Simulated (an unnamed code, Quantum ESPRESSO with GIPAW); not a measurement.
# Span, skew and spinning sidebands of the ¹¹⁹Sn NMR pattern in crystalline SnSO₄

## What is wanted

Tin(II) sulfate is a tin source for plating baths, and solid-state ¹¹⁹Sn NMR can check whether the stock is still divalent. Before booking a spectrometer, the group needs to know how far the tin signal of a powder spreads, what shape it has, and how fast the sample must spin to gather it into one line.

In the *Pnma* crystal tin has three close oxygen neighbours, from 2.26 Å, and a lone pair, so a strongly direction-dependent shielding is expected. ¹¹⁹Sn has spin 1/2 and no quadrupole broadening, and nearly all sulfur and oxygen nuclei carry no spin. Shielding anisotropy alone is therefore a sufficient model for the pattern's width. The doubt lies in the computed tensor.

## From tensor to pattern

A nucleus in a field $B_0\mathbf n$ feels $(1-\boldsymbol\sigma)B_0\mathbf n$. To first order in $\boldsymbol\sigma$, only the component of the shielding field along $\mathbf n$ changes the length of this vector:

$$\nu(\mathbf n)=\nu_0\,[1-\sigma(\mathbf n)],\qquad \sigma(\mathbf n)=\sum_k\sigma_{kk}n_k^2 .$$

The antisymmetric part of the tensor cancels in $\mathbf n\cdot\boldsymbol\sigma\mathbf n$. Since $\sum_k n_k^2=1$, the powder frequencies run between the values set by $\sigma_{11}$ and $\sigma_{33}$, and the static width is $\Omega\nu_0$ with $\Omega=\sigma_{33}-\sigma_{11}$.

Shifts are taken as $\delta_{kk}=\sigma_{ref}-\sigma_{kk}$. This drops a divisor $1-\sigma_{ref}$, an error of a few parts per thousand for tin. Differences change sign between the two scales, and the reference cancels in them.

Spinning modulates each crystallite's frequency. For a single harmonic of amplitude $a$, the phase swings by $a/\nu_r$. When this is small, the first Fourier coefficient is $a/(2\nu_r)$, and the sideband intensity in a powder is its square. The full swing $2a$ cannot exceed $\Omega\nu_0$, so at $\nu_r=\Omega\nu_0$ each first sideband holds at most about 1/16 of the intensity. That rate is taken here as the point where sidebands fade; beyond it they fall as $1/\nu_r^2$.

## Working

The starting structure was taken from the Crystallography Open Database, and the atoms were relaxed before the shielding was computed.

| quantity | symbol | value | unit | origin |
| --- | --- | --- | --- | --- |
| principal value σ11 of the symmetric part (σ11 ≤ σ22 ≤ σ33) | $\sigma_{11}$ | 3637.8 | ppm | computed [1] |
| principal value σ22 of the symmetric part (σ11 ≤ σ22 ≤ σ33) | $\sigma_{22}$ | 3731.3 | ppm | computed [1] |
| principal value σ33 of the symmetric part (σ11 ≤ σ22 ≤ σ33) | $\sigma_{33}$ | 4056.7 | ppm | computed [1] |
| g factor of ¹¹⁹Sn | $g_N$ | −2.0946 | – | tabulated nuclear g factor |
| magnetic field | $B_0$ | 9.4 | T | chosen condition |
| spinning rate | $\nu_r$ | 12.5 | kHz | chosen condition |

[1] Computed: Quantum ESPRESSO with GIPAW, PBEsol, k mesh 3×4×3, GIPAW shielding without the macroscopic shape term, scalar-relativistic, structure relaxed in this work, starting from the measured cell.

Constants: $h$ = 6.6261×10⁻³⁴ J s; $\mu_N$ = 5.0508×10⁻²⁷ J/T.

The isotropic shielding is the mean of the principal values:

$$\sigma_{iso}=\frac{3637.8+3731.3+4056.7}{3}=3808.6\ \text{ppm}.$$

The span is

$$\Omega=4056.7-3637.8=418.9\ \text{ppm}.$$

The skew on the shift scale is

$$\frac{3(\sigma_{iso}-\sigma_{22})}{\Omega}=\frac{3\,(3808.6-3731.3)}{418.9}=0.554 .$$

It lies between −1 and 1, as it must. Its positive sign puts the peak of the static pattern nearer the high-shift edge.

In the Haeberlen order, $zz$ lies furthest from the isotropic value and $xx$ next. Here $zz$ is component 33, $xx$ is 11 and $yy$ is 22. The reduced anisotropy is

$$\delta_{zz}-\delta_{iso}=\sigma_{iso}-\sigma_{33}=3808.6-4056.7=-248.1\ \text{ppm},$$

and the asymmetry is

$$\eta_{CS}=\frac{\delta_{yy}-\delta_{xx}}{\delta_{zz}-\delta_{iso}}=\frac{3637.8-3731.3}{-248.1}=0.377 .$$

The Larmor frequency of the bare nucleus is

$$\nu_0=\frac{|g_N|\mu_NB_0}{h}=\frac{2.0946\times5.0508\times10^{-27}\times9.4}{6.6261\times10^{-34}}\ \text{Hz}=150.1\ \text{MHz}.$$

One ppm of one megahertz is one hertz, so the static width is

$$\Omega\nu_0=418.9\times150.1\times10^{-3}=62.9\ \text{kHz}.$$

At the chosen spinning rate the rough number of visible lines is

$$N=\frac{\Omega\nu_0}{\nu_r}=\frac{62.9}{12.5}=5.0 .$$

| step | symbol | value | unit |
| --- | --- | --- | --- |
| isotropic shielding | $\sigma_{iso}$ | 3808.6 | ppm |
| span | $\Omega$ | 418.9 | ppm |
| skew on the shift scale | $\mathrm{skew}$ | 0.554 | – |
| reduced anisotropy on the shift scale | $\delta_{zz}-\delta_{iso}$ | −248.1 | ppm |
| asymmetry | $\eta_{CS}$ | 0.377 | – |
| Larmor frequency of the bare nucleus (a spectrometer's reference line lies lower by the shielding of its standard) | $\nu_0$ | 150.1 | MHz |
| width of the static pattern | $\Omega\nu_0$ | 62.9 | kHz |
| width in units of the spinning rate, the rough number of visible lines | $N$ | 5.0 | – |

## How far to trust it

| quantity | this estimate | held against | unit | estimate less reference |
| --- | --- | --- | --- | --- |
| span | 418.9 | 632 (a) | ppm | −213 (−34 %) |

(a) Measured: "Spin–orbit effects on the 119Sn magnetic-shielding tensor in solids: a ZORA/DFT investigation" (2016, doi:10.1039/c6cp03807g); solid-state NMR; crystalline solid, literature value; quoted from earlier work.

The reference is a solid-state NMR value for the crystalline solid, quoted from earlier work in the cited paper. The computed span is too small by 213 ppm, about a third.

Two doubts about the measurement cannot close the gap. Fast motion would have narrowed the measured pattern, so the rigid crystal would have a still larger span. A mix-up of conventions fails too: the other common anisotropy, 3/2 of the reduced one, never exceeds the span.

The first suspect is spin–orbit coupling, which the scalar-relativistic calculation omits. In tin it mixes spin into the valence states, and the $s$ character of the lone pair carries that spin density to the nucleus. This argument fixes neither the size nor the sign of the effect on the span, and a single scalar-relativistic run cannot supply them. The paper cited for the measured span also reports calculations for SnSO₄ with and without spin–orbit coupling; they are left out here, so this comparison alone does not settle the cause.

Geometry is the second suspect. The relaxation used a different plane-wave code from the shielding run, and small errors in the Sn–O distances alter the lone pair. This could act in either direction.

The span is a difference of two large numbers. An error of 100 ppm in $\sigma_{11}$ or $\sigma_{33}$ alone, under 3 % of its value, changes the span by about a quarter and the static width by some 15 kHz. The comparison takes only the span from the cited paper and leaves out the measured principal values given there. The computed skew and asymmetry, and with them the shape of the pattern, are therefore untested here; an error of 50 ppm in $\sigma_{22}-\sigma_{11}$ would move $\eta_{CS}$ by about 0.2.

## Answer for planning

The computed tensor puts the fading of sidebands at a spinning rate near 63 kHz in a field of 9.4 T. The experiment should be planned on the measured span instead. The width is proportional to the span, so the required rate rises by a factor of about 1.5, to roughly 95 kHz. At 12.5 kHz, seven or eight lines should then be expected rather than five.

Such fast spinning is not needed merely to find the isotropic shift: recording at two rates shows which line stays in place. A lower field also reduces the required rate in proportion, at a cost in signal.

The shape of the pattern should likewise be planned on the measured principal values in the paper cited for the span, not on the computed skew. Those values can also test the computed skew and asymmetry without a new spectrum. To find what causes the miss in the span, the paper's spin–orbit calculations are the place to start. Computing the present tensor with spin–orbit coupling, and again at measured atomic positions, would then separate that effect from the effect of geometry.

## What the miss says about SnSO₄

The computed tensor has two fairly close components and one much more shielded, as a lone pair would produce. A field along the lone-pair axis cannot turn its $s$ and $p_z$ parts into other orbitals, whereas a field across it mixes $p_z$ with the largely empty $p_x$ and $p_y$ and deshields the nucleus. The orthorhombic crystal has no threefold axis to force the two lower components to be equal, so an asymmetry is allowed. Symmetry does not say how large it is, and the computed 0.377 is not explained by it.

This orbital picture fits the form of the computed tensor, but that form has not been held against the measured components, and the scalar-relativistic calculation yields only about two thirds of the measured span. If spin–orbit coupling supplies most of the rest, the tin signal in SnSO₄ reflects the spin–orbit response of the lone pair as well as its shape.

Wall times in the study that this comes from, which may hold more runs than are used here (PBEsol, SnSO4, 24 atoms), on shared hosts:

| program | run | k-mesh | cutoff | hardware | wall time |
| --- | --- | --- | --- | --- | --- |
| unnamed code | relaxation of atoms | 2×3×3 | 420 eV | 8 threads of Arm Neoverse V2 | 14 s |

Each time is that of one step. Some steps read the files of earlier runs, which need not all be listed here.

[This study's Quantum ESPRESSO runs used a patched development version (8.0dev).]
